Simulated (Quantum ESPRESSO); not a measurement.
```
Monolayer T-PtSe2, strain +4 %: surface electronic structure
1.0
     3.87296    0.00000    0.00000
    -1.93648    3.35408    0.00000
     0.00000    0.00000   17.53100
Se Pt
2 1
Direct
  0.33333 0.66667 0.56795
  0.66667 0.33333 0.43205
  0.00000 0.00000 0.50000
# method: DFT, PBEsol, plane waves, ultrasoft GBRV pseudopotentials, scalar-relativistic
# program: Quantum ESPRESSO 7.5
# settings of one run: cutoff 544.2 eV, 12×12×1 k-mesh, fd occupations, smearing width 0.02 eV, gbrv-pbesol-1.5, 22 bands, spectral half width 0.1 eV, supercell matrix ([1, 0, 0], [0, 1, 0], [0, 0, 1]), primitive lattice ([3.87296, 0.0, 0.0], [-1.93648, 3.35408, 0.0], [0.0, 0.0, 17.531001]) Å, weights of the smooth orbitals' plane-wave coefficients, renormalised
# notes: Spin–orbit coupling is left out, which matters for the heavy atoms here. The affinity uses the Kohn–Sham gap, which is too small, so the true affinity is lower and the true ionisation potential usually higher.
# ionisation potential: 5.58 eV
# electron affinity (Kohn–Sham): 4.57 eV
```

Wall times in the study that this comes from, which may hold more runs than are used here (PtSe2, 3 atoms, cutoff 544.2 eV), on shared hosts:

| program | run | level | k-mesh | hardware | wall time |
| --- | --- | --- | --- | --- | --- |
| Quantum ESPRESSO's pw.x | SCF | PBEsol | 12×12×6 | 4 MPI ranks of Arm Neoverse V2 | 18 s |
| Quantum ESPRESSO's projwfc.x | projections | PBEsol | 12×12×6 | 4 MPI ranks of Arm Neoverse V2 | 1.6 s |
| Quantum ESPRESSO's pw.x | relaxation of atoms | PBEsol+D3(BJ) | 6×6×1 | 4 MPI ranks of Arm Neoverse V2 | 55 s |
| Quantum ESPRESSO's pw.x | SCF | PBEsol | 12×12×1 | 4 MPI ranks of Arm Neoverse V2 | 23 s |
| Quantum ESPRESSO's pp.x and average.x | post-processing | PBEsol | 12×12×1 | 1 thread of Arm Neoverse V2 | 2 s |
| Quantum ESPRESSO's pw.x | bands at fixed density | PBEsol | – | 4 MPI ranks of Arm Neoverse V2 | 43 s |

Each time is that of one step. Some steps read the files of earlier runs, which need not all be listed here.

[Logs are printed without paths, hosts, clocks, repeated set-up lines and the standing remarks that a program may print on its own settings, such as how far it seeks lower states.]

[Hosts, paths, dates, database ids (printed as entryN), source tags and the programs' standing remarks are cut or masked in the printed files.]

[Maps of the electrostatic potential energy from the unnamed code leave out the sawtooth potential of an applied field or a dipole correction, so their vacuum need not be flat; work functions include it.]
